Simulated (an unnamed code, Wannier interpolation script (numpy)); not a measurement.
# AlPt: Hall response at cheaper and tighter settings

Cheaper and tighter settings are run for AlPt. Which results move, and what do they cost?

Main program and level: unnamed code; PBEsol, plane waves, spinors with spin–orbit coupling; Wannier interpolation.

### Step 1. The starting structure

Symmetry: Pm-3m, No. 221, cubic system. The conventional cell has a = 3.092 Å, b = 3.092 Å, c = 3.092 Å, α = 90.00°, β = 90.00°, γ = 90.00°. Al has 8 Pt at 2.68 Å nearest. Nearest to Pt lie 8 Al at 2.68 Å. Farther neighbours are not listed.

The cell is taken from the Materials Project. The cell comes from a database of computed structures and need not be a phase that has been made.

### Step 2. Self-consistent run, the unnamed code

Without spin–orbit coupling the spin Hall conductivity of a non-magnetic crystal vanishes, so the run uses two-component states. It also sets the energy scale for the windows of the Wannier step. A path through the zone is solved too, as a test for the model.

The input, input.yaml:

```yaml
crystal:
  lattice:
    - [3.091546, 0.0, 0.0]
    - [0.0, 3.091546, 0.0]
    - [0.0, 0.0, 3.091546]
  atoms:
    - { symbol: Al, position: [0.0, 0.0, 0.0] }
    - { symbol: Pt, position: [0.5, 0.5, 0.5] }
kpoints:
  mp_grid: { grid: [6, 6, 6] }
  band_path:
    path:
      - [0.0, 0.0, 0.0]
      - [0.0, 0.5, 0.0]
      - [0.5, 0.5, 0.0]
      - [0.0, 0.0, 0.0]
      - [0.5, 0.5, 0.5]
      - [0.0, 0.5, 0.0]
    npoints: 15
scf:
  occupations: { method: fermi_dirac, width: 0.05 }
  n_extra_bands: 15
  max_iter: 120
hamiltonian:
  xc: pbesol
magnetization:
  noncollinear: true
  spin_orbit: true
output:
  write_bands: true
  eigenvalues: true
checkpoint:
  write: ck
```

The run is started by

```bash
dft run input.yaml --threads 4 --pin off --max-ram 9216MiB --backend cpu --events-out ev --progress --plain --runs-dir out
```

Numbers of over 12 decimals in the logs are rounded to 6 here.

The log of the run:

```text
scf.n_extra_bands = 15 over 21 filled bands (N_el = 21.0): the run solves 36 bands
Engine: dft, x86_64-unknown-linux-gnu
Pseudopotentials: kind: paw_fr
Pseudopotential: Al, paw_fr, valence charge 3, recommended cutoff 420 eV (normal), Al.paw#standard-fr
Pseudopotential: Pt, paw_fr, valence charge 18, recommended cutoff 420 eV (normal), Pt.paw#standard-fr
Functional definition: PBEsol
[...]
k-point 0: bands = [... 17 lower, 13.9599, 14.7359, 14.7359, 19.9899, 19.9899, 20.9130, 20.9130, 20.9130, ... 11 higher]
  k-point 1: bands = [... 17 lower, 13.7898, 14.5146, 14.5146, 18.4448, 18.4448, 21.1636, 21.1636, 21.7857, ... 11 higher]
  k-point 2: bands = [... 17 lower, 13.2592, 14.4650, 14.4650, 16.3553, 16.3553, 23.0665, 23.0665, 23.5512, ... 11 higher]
  k-point 19: bands = [... 17 lower, 15.4492, 17.3867, 17.3867, 17.4311, 17.4311, 19.0580, 19.0580, 19.0580, ... 11 higher]
[key lines of the parts left out:]
SCF converged after 7 iterations
Magnetization: |M| = 0.0000 μB,  M = (+0.0000, +0.0000, +0.0000) μB
Free energy (F): -12944.086261 eV
Fermi energy:    16.787035 eV
```

Run time: 3.5 s. Hardware: 4 threads of AMD EPYC 9R14 (Zen 4), shared host; peak memory 0.45 GiB; 8.8 s of CPU time.

Numbers from this step:

```yaml
fermi_energy: 16.79 eV
```

The run, held to time reversal, converged; its Fermi energy lies at 16.79 eV on this program's zero.

### Step 3. The Wannier set

Hall sums need up to millions of k-points, far too many to solve directly. Wannier functions carry the Hamiltonian from a coarse mesh to any point. States in the frozen window are kept exactly on the mesh, and the wide outer window gives the s and p orbitals states to project on.

Trial orbitals: Al 3s, Al 3p, Pt 6s, Pt 6p and Pt 5d (26 spinor functions). The windows are counted from the Fermi energy of the run before: outer to 41.3 eV above it, frozen to 2.0 eV.

input.yaml, the sections that differ from step 2:

```yaml
kpoints:
  mp_grid: { grid: [6, 6, 6] }
checkpoint:
  read: ck
output:
  wannier:
    kmesh: [4, 4, 4]
    projections:
      - { species: Al, l: s, shell: 3 }
      - { species: Al, l: p, shell: 3 }
      - { species: Pt, l: s, shell: 6 }
      - { species: Pt, l: p, shell: 6 }
      - { species: Pt, l: d, shell: 5 }
    seedname: w
    disentanglement:
      window: [5.1, 58.11]
      frozen_window: [5.1, 18.79]
      conv_tol: 1.0e-07
      mix: 0.5
    minimise: true
    conv_tol: 1.0e-05
    max_iter: 1500
    write_tb: true
# crystal, scf, hamiltonian, magnetization: as in step 2
```

The log of the run:

```text
Pt: the file doesn't list 6p, so it is added from the neutral free atom; the dataset's partial waves leave at most 1.5e-2 of an orbital's norm unspanned inside its sphere
[...]
Crystal: 2 atoms, lattice volume = 29.548 Å³
Basis set: ecut = 420 eV, 587 PW (Γ)
Bands: 36, of which v1, the nominal top of the filled ones, is band 21 counted from 1 (20 counted from 0)
[...]
WARN: <dir> 198 periodic images of 172 elements of H(R) lie 4.88e-4 to 1.95e-3 Å beyond their element's nearest image, near the 9.77e-4 Å window within which an element is shared among its images; whether they share it moves the interpolated H(k) by 8.3e-3 eV (Frobenius norm, root mean square over the Brillouin zone); at the model's own mesh points H(k) does not change
[key lines of the parts left out:]
SCF converged after 3 iterations
Magnetization: |M| = 0.0000 μB,  M = (+0.0000, +0.0000, +0.0000) μB
Free energy (F): -12944.086261 eV
Fermi energy:    16.787030 eV
```

It took 8.3 s on 4 threads; peak memory 0.53 GiB; 24 s of CPU time.

Numbers from this step:

```
gauge-invariant spread                         : 20.45 Å²
total spread                                   : 26.66 Å²
line searches of the spread                    : 139
subspace iterations                            : 96
mean miss of frozen states between mesh points : 0.02875 eV
```

The run warns that some states missed the solver's threshold; the test on the path below shows whether that reached the model.

### Step 4. Interpolation on dense meshes

The spin Berry curvature peaks sharply where spin–orbit coupling splits states near the Fermi energy, so the sum is repeated on finer meshes, and a temperature smooths the occupation step.

A script picks the subspace from the projections, lowers the spread by a short descent, and takes spin and orbital operators from the orthonormalised projections. Pairs of states closer than 0.02 eV are damped in the spin and orbital sums (the key broadening serves the optics alone). Meshes are rounded to multiples of the Wannier mesh, and the results are averaged over the point group, which imposes its zeros and equalities. The tops of the windows are set anew from the energies on the Wannier mesh. The key l_leaves_out drops the listed p shells from the orbital operator. 

The input, berry.in:

```
seed = w
model = projections
fermi_energy = 16.78703
temperature = 300
threads = 4
electrons = 13
meshes = 32 32 32  68 68 68  100 100 100
reduce_mesh = true
outer_window = 5.1 55.93
frozen_window = 5.1 18.79
subspace_iterations = 15
spread_steps = 150
start = atomic
l_leaves_out = 4  # p shells of the metals
broadening = 0.05
bands_file = bands.tsv
path = 0 0 0  0 0.5 0  0.5 0.5 0  0 0 0  0.5 0.5 0.5  0 0.5 0
check_window = 1.5
```

The run is started by

```bash
python berry.py berry.in
```

The log of the run:

```text
Wannier interpolation of Berry-phase quantities

 bands 76, functions 26, k-points 64 (4 4 4), neighbours 6
 states in the outer window: 56 to 66; frozen: 12 to 16
 subspace: Omega_I = 20.1792 A^2 after 15 iterations; least singular value of the projections 1.03e-01; spread descent 44 steps; share on the trial orbitals 0.9814
 total spread 33.4325 A^2
   n      centre (A)                     spread (A^2)
   1    0.0000    0.0000    0.0000     1.2089
   2    0.0000    0.0000    0.0000     1.2089
   3    0.0000    0.0000    0.0000     1.3045
   4    0.0000    0.0000    0.0000     1.3045
   5    0.0000    0.0000    0.0000     1.3046
   6    0.0000    0.0000    0.0000     1.3046
[...]
sums are averaged over 96 operations of the point group (48 with time reversal)
 Fermi level of the model for 13 electrons at 300 K: 16.8343 eV (+47 meV from the typed one)

 bands on the path within 1.5 eV of the Fermi level: miss against the run's own, r.m.s. 72.4 meV, largest 323 meV (282 levels)
 model ready after 5 s

 anomalous Hall conductivity at the Fermi level (S/cm)
   mesh            T = 0: yz          zx          xy    |  T: yz          zx          xy       seconds   points summed
   32   32   32          0.0         0.0         0.0  |         0.0         0.0         0.0       8.5     32768
   68   68   68          0.0         0.0         0.0  |         0.0         0.0         0.0       3.0     10560
  100  100  100          0.0         0.0         0.0  |         0.0         0.0         0.0       7.7     29120
 mesh 32 32 32: spin Hall z:xy x:yz y:zx     433.8     433.8     433.8; orbital     168.7     168.7     168.7; Nernst   0.000   0.000   0.000
 mesh 68 68 68: spin Hall z:xy x:yz y:zx     433.0     433.0     433.0; orbital     167.7     167.7     167.7; Nernst   0.000   0.000   0.000
 mesh 100 100 100: spin Hall z:xy x:yz y:zx     432.5     432.5     432.5; orbital     167.9     167.9     167.9; Nernst   0.000   0.000   0.000
 largest part removed by the averaging on the shifted mesh 32 32 32 (noise of model and mesh): ahc 0, shc 10, ohc 20

 at the Fermi level, T = 300 K: states below 13.000, density of states 0.658 /eV a cell
[...]
plasma energies xx yy zz (eV):    7.807    7.807    7.807
[...]
spin Hall conductivity ((hbar/e) S/cm); rows current, columns field
   x         0.0        0.0        0.0
             0.0        0.0      432.5
             0.0     -432.5        0.0
   y         0.0        0.0     -432.5
             0.0        0.0        0.0
           432.5        0.0        0.0
   z         0.0      432.5        0.0
          -432.5        0.0        0.0
             0.0        0.0        0.0
 orbital (atom-centred) Hall conductivity ((hbar/e) S/cm); rows current, columns field
   x         0.0        0.0        0.0
             0.0        0.0      167.9
             0.0     -167.9        0.0
   y         0.0        0.0     -167.9
             0.0        0.0        0.0
           167.9        0.0        0.0
   z         0.0      167.9        0.0
          -167.9        0.0        0.0
             0.0        0.0        0.0
[...]
done after 24 s
```

It took 24 s on 4 threads; peak memory 0.22 GiB.

The model misses the run's bands near the Fermi energy by more than 50 meV r.m.s. or 400 meV, so its sums are not taken as properties.

Read from the output:

* least singular value of the projections: 0.1027
* miss along the path near the Fermi energy, r.m.s.: 0.07243 eV
* miss along the path near the Fermi energy, largest: 0.3226 eV

### Step 5. Self-consistent run, the unnamed code

The chain is run anew with the self-consistent mesh, the Wannier mesh and the top of the frozen window raised together, so their effects aren't told apart.

input.yaml, the sections that differ from step 3:

```yaml
kpoints:
  mp_grid: { grid: [7, 7, 7] }
  band_path:
    path:
      - [0.0, 0.0, 0.0]
      - [0.0, 0.5, 0.0]
      - [0.5, 0.5, 0.0]
      - [0.0, 0.0, 0.0]
      - [0.5, 0.5, 0.5]
      - [0.0, 0.5, 0.0]
    npoints: 15
output:
  write_bands: true
  eigenvalues: true
checkpoint:
  write: ck
# crystal, scf, hamiltonian, magnetization: as in step 3
```

The run is started by

```bash
dft run input.yaml --threads 4 --pin off --max-ram 9216MiB --backend cpu --events-out ev --progress --plain --runs-dir out
```

The log of the run:

```text
[...]
Crystal: 2 atoms, lattice volume = 29.548 Å³
Basis set: ecut = 420 eV, 587 PW (Γ)
Bands: 36, of which v1, the nominal top of the filled ones, is band 21 counted from 1 (20 counted from 0)
Symmetry: 48 space group operations + 48 with time reversal
[...]
k-points: 20 of 343
Projection manifold: j_resolved (fully-relativistic pseudo-atomic orbitals)
[...]
k-point 0: bands = [... 17 lower, 13.9696, 14.7455, 14.7455, 19.9879, 19.9879, 20.9101, 20.9101, 20.9101, ... 11 higher]
  k-point 1: bands = [... 17 lower, 13.8528, 14.5590, 14.5590, 18.8386, 18.8386, 20.9676, 20.9676, 21.5678, ... 11 higher]
  k-point 2: bands = [... 17 lower, 13.4169, 14.4653, 14.4653, 16.7653, 16.7653, 22.4605, 22.4605, 23.1358, ... 11 higher]
  k-point 19: bands = [... 17 lower, 15.0678, 16.5403, 16.5403, 17.9070, 17.9070, 18.5675, 18.5675, 19.2143, ... 11 higher]
[key lines of the parts left out:]
SCF converged after 8 iterations
Magnetization: |M| = 0.0000 μB,  M = (+0.0000, +0.0000, +0.0000) μB
Free energy (F): -12944.127169 eV
Fermi energy:    16.987898 eV
```

Run time: 2.4 s. Hardware: 4 threads; peak memory 0.45 GiB; 7.9 s of CPU time.

Numbers from this step:

| Quantity | Value |
| --- | --- |
| Fermi energy | 16.99 eV |

The run, held to time reversal, converged; its Fermi energy lies at 16.99 eV on this program's zero.

Against the run before, the free energy moves by -20 meV an atom.

### Step 6. Overlaps and projections

The Wannier step is made anew for this run.

Trial orbitals: Al 3s, Al 3p, Pt 6s, Pt 6p and Pt 5d (26 spinor functions). The windows are counted from the Fermi energy of the run before: outer to 41.3 eV above it, frozen to 3.0 eV.

input.yaml, the sections that differ from step 5:

```yaml
kpoints:
  mp_grid: { grid: [7, 7, 7] }
checkpoint:
  read: ck
output:
  wannier:
    kmesh: [5, 5, 5]
    projections:
      - { species: Al, l: s, shell: 3 }
      - { species: Al, l: p, shell: 3 }
      - { species: Pt, l: s, shell: 6 }
      - { species: Pt, l: p, shell: 6 }
      - { species: Pt, l: d, shell: 5 }
    seedname: w
    disentanglement:
      window: [5.1, 58.31]
      frozen_window: [5.1, 19.99]
      conv_tol: 1.0e-07
      mix: 1.0
    minimise: true
    conv_tol: 1.0e-05
    max_iter: 1500
    write_tb: true
# crystal, scf, hamiltonian, magnetization: as in step 5
```

The log of the run:

```text
[...]
Crystal: 2 atoms, lattice volume = 29.548 Å³
Basis set: ecut = 420 eV, 587 PW (Γ)
Bands: 36, of which v1, the nominal top of the filled ones, is band 21 counted from 1 (20 counted from 0)
Symmetry: 48 space group operations + 48 with time reversal
[...]
k-points: 20 of 343
Projection manifold: j_resolved (fully-relativistic pseudo-atomic orbitals)
[...]
k-point 1: bands = [... 17 lower, 13.8528, 14.5590, 14.5590, 18.8386, 18.8386, 20.9676, 20.9676, 21.5678, ... 11 higher]
  k-point 2: bands = [... 17 lower, 13.4169, 14.4653, 14.4653, 16.7653, 16.7653, 22.4605, 22.4605, 23.1358, ... 11 higher]
  k-point 19: bands = [... 17 lower, 15.0678, 16.5403, 16.5403, 17.9070, 17.9070, 18.5675, 18.5675, 19.2143, ... 11 higher]
[...]
[key lines of the parts left out:]
SCF converged after 3 iterations
Magnetization: |M| = 0.0000 μB,  M = (+0.0000, +0.0000, +0.0000) μB
Free energy (F): -12944.127169 eV
Fermi energy:    16.987901 eV
```

Run time: 11 s. Hardware: 4 threads; peak memory 0.69 GiB.

Numbers from this step:

| Item | Value |
| --- | --- |
| gauge-invariant spread | 21.56 Å² |
| total spread | 28.10 Å² |
| line searches of the spread | 69 |
| subspace iterations | 69 |
| mean miss of frozen states between mesh points | 0.02431 eV |

The run warns that some states missed the solver's threshold; the test on the path below shows whether that reached the model.

### Step 7. Sums over the zone

The script again builds its own model from the overlaps and sums it.

The input, berry.in:

```
seed = w
model = projections
fermi_energy = 16.98790
temperature = 300
threads = 4
electrons = 13
meshes = 30 30 30  70 70 70  100 100 100
reduce_mesh = true
outer_window = 5.1 57.51
frozen_window = 5.1 19.99
subspace_iterations = 15
spread_steps = 150
start = atomic
l_leaves_out = 4  # p shells of the metals
broadening = 0.2
bands_file = bands.tsv
path = 0 0 0  0 0.5 0  0.5 0.5 0  0 0 0  0.5 0.5 0.5  0 0.5 0
check_window = 1.5
```

The run is started by

```bash
python berry.py berry.in
```

The log of the run:

```text
Wannier interpolation of Berry-phase quantities

 bands 76, functions 26, k-points 125 (5 5 5), neighbours 6
 states in the outer window: 56 to 66; frozen: 14 to 18
 subspace: Omega_I = 21.4956 A^2 after 15 iterations; least singular value of the projections 9.32e-02; spread descent 49 steps; share on the trial orbitals 0.9858
 total spread 35.8207 A^2
   n      centre (A)                     spread (A^2)
   1    0.0000    0.0000    0.0000     1.3848
   2    0.0000    0.0000    0.0000     1.3848
   3    0.0000    0.0000    0.0000     1.4269
   4    0.0000    0.0000    0.0000     1.4269
   5    0.0000    0.0000    0.0000     1.4270
   6    0.0000    0.0000    0.0000     1.4270
[...]
sums are averaged over 96 operations of the point group (48 with time reversal)
 Fermi level of the model for 13 electrons at 300 K: 16.7660 eV (-222 meV from the typed one)

 bands on the path within 1.5 eV of the Fermi level: miss against the run's own, r.m.s. 58.3 meV, largest 191 meV (302 levels)
 model ready after 9 s

 anomalous Hall conductivity at the Fermi level (S/cm)
   mesh            T = 0: yz          zx          xy    |  T: yz          zx          xy       seconds   points summed
   30   30   30          0.0         0.0         0.0  |         0.0         0.0         0.0       7.7     27000
   70   70   70          0.0         0.0         0.0  |         0.0         0.0         0.0       4.5     15000
  100  100  100          0.0         0.0         0.0  |         0.0         0.0         0.0      10.9     35750
 mesh 30 30 30: spin Hall z:xy x:yz y:zx     437.3     437.3     437.3; orbital     173.0     173.0     173.0; Nernst   0.000   0.000   0.000
 mesh 70 70 70: spin Hall z:xy x:yz y:zx     428.7     428.7     428.7; orbital     185.1     185.1     185.1; Nernst   0.000   0.000   0.000
 mesh 100 100 100: spin Hall z:xy x:yz y:zx     427.7     427.7     427.7; orbital     186.3     186.3     186.3; Nernst   0.000   0.000   0.000
 largest part removed by the averaging on the shifted mesh 30 30 30 (noise of model and mesh): ahc 0, shc 12, ohc 41

 at the Fermi level, T = 300 K: states below 13.000, density of states 0.759 /eV a cell
[...]
plasma energies xx yy zz (eV):    7.250    7.250    7.250
[...]
spin Hall conductivity ((hbar/e) S/cm); rows current, columns field
   x         0.0        0.0        0.0
             0.0        0.0      427.7
             0.0     -427.7        0.0
   y         0.0        0.0     -427.7
             0.0        0.0        0.0
           427.7        0.0        0.0
   z         0.0      427.7        0.0
          -427.7        0.0        0.0
             0.0        0.0        0.0
 orbital (atom-centred) Hall conductivity ((hbar/e) S/cm); rows current, columns field
   x         0.0        0.0        0.0
             0.0        0.0      186.3
             0.0     -186.3        0.0
   y         0.0        0.0     -186.3
             0.0        0.0        0.0
           186.3        0.0        0.0
   z         0.0      186.3        0.0
          -186.3        0.0        0.0
             0.0        0.0        0.0
[...]
done after 33 s
```

Run time: 33 s. Hardware: 4 threads; peak memory 0.38 GiB; 1.8 min of CPU time.

The model misses the run's bands near the Fermi energy by more than 50 meV r.m.s. or 400 meV, so its sums are not taken as properties.

Read from the output:

- least singular value of the projections: 0.09319
- miss along the path near the Fermi energy, r.m.s.: 0.05827 eV
- miss along the path near the Fermi energy, largest: 0.1913 eV

### Step 8. Self-consistent run, the unnamed code

The chain is run anew with the self-consistent mesh, the Wannier mesh and the top of the frozen window raised together, so their effects aren't told apart.

input.yaml, the sections that differ from step 6:

```yaml
kpoints:
  mp_grid: { grid: [9, 9, 9] }
  band_path:
    path:
      - [0.0, 0.0, 0.0]
      - [0.0, 0.5, 0.0]
      - [0.5, 0.5, 0.0]
      - [0.0, 0.0, 0.0]
      - [0.5, 0.5, 0.5]
      - [0.0, 0.5, 0.0]
    npoints: 15
output:
  write_bands: true
  eigenvalues: true
checkpoint:
  write: ck
# crystal, scf, hamiltonian, magnetization: as in step 6
```

The run is started by

```bash
dft run input.yaml --threads 4 --pin off --max-ram 9216MiB --backend cpu --events-out ev --progress --plain --runs-dir out
```

The log of the run:

```text
[...]
Crystal: 2 atoms, lattice volume = 29.548 Å³
Basis set: ecut = 420 eV, 587 PW (Γ)
Bands: 36, of which v1, the nominal top of the filled ones, is band 21 counted from 1 (20 counted from 0)
Symmetry: 48 space group operations + 48 with time reversal
[...]
k-points: 35 of 729
Projection manifold: j_resolved (fully-relativistic pseudo-atomic orbitals)
[...]
k-point 0: bands = [... 17 lower, 13.9665, 14.7425, 14.7425, 19.9887, 19.9887, 20.9112, 20.9112, 20.9112, ... 11 higher]
  k-point 1: bands = [... 17 lower, 13.9029, 14.6114, 14.6114, 19.3399, 19.3399, 20.7704, 20.7704, 21.3206, ... 11 higher]
  k-point 2: bands = [... 17 lower, 13.6310, 14.4721, 14.4721, 17.5669, 17.5669, 21.7155, 21.7155, 22.3675, ... 11 higher]
  k-point 34: bands = [... 17 lower, 15.2067, 16.9759, 16.9759, 17.7260, 17.7260, 18.4994, 18.4994, 19.1626, ... 11 higher]
[key lines of the parts left out:]
SCF converged after 7 iterations
Magnetization: |M| = 0.0000 μB,  M = (+0.0000, +0.0000, +0.0000) μB
Free energy (F): -12944.104414 eV
Fermi energy:    16.768557 eV
```

It took 2.4 s on 4 threads; peak memory 0.49 GiB.

Numbers from this step:

```yaml
fermi_energy: 16.77 eV
```

The run, held to time reversal, converged; its Fermi energy lies at 16.77 eV on this program's zero.

Against the run before, the free energy moves by 11 meV an atom.

(Part 1 of 2 ends here.)

[Logs and program files are shortened in this print: banners, set-up blocks, solver, clock and traceback lines can be left out without a mark of their own.]

[Logs are printed without paths, hosts, clocks, repeated set-up lines and the standing remarks that a program may print on its own settings, such as how far it seeks lower states.]

[Hosts, paths, dates, database ids (printed as entryN), source tags and the programs' standing remarks are cut or masked in the printed files.]

[Where a cell is said to come from a database of computed structures, the database is the Materials Project.]

[Lattice constants of own cells that a recipe calls measured were typed without a cited source.]
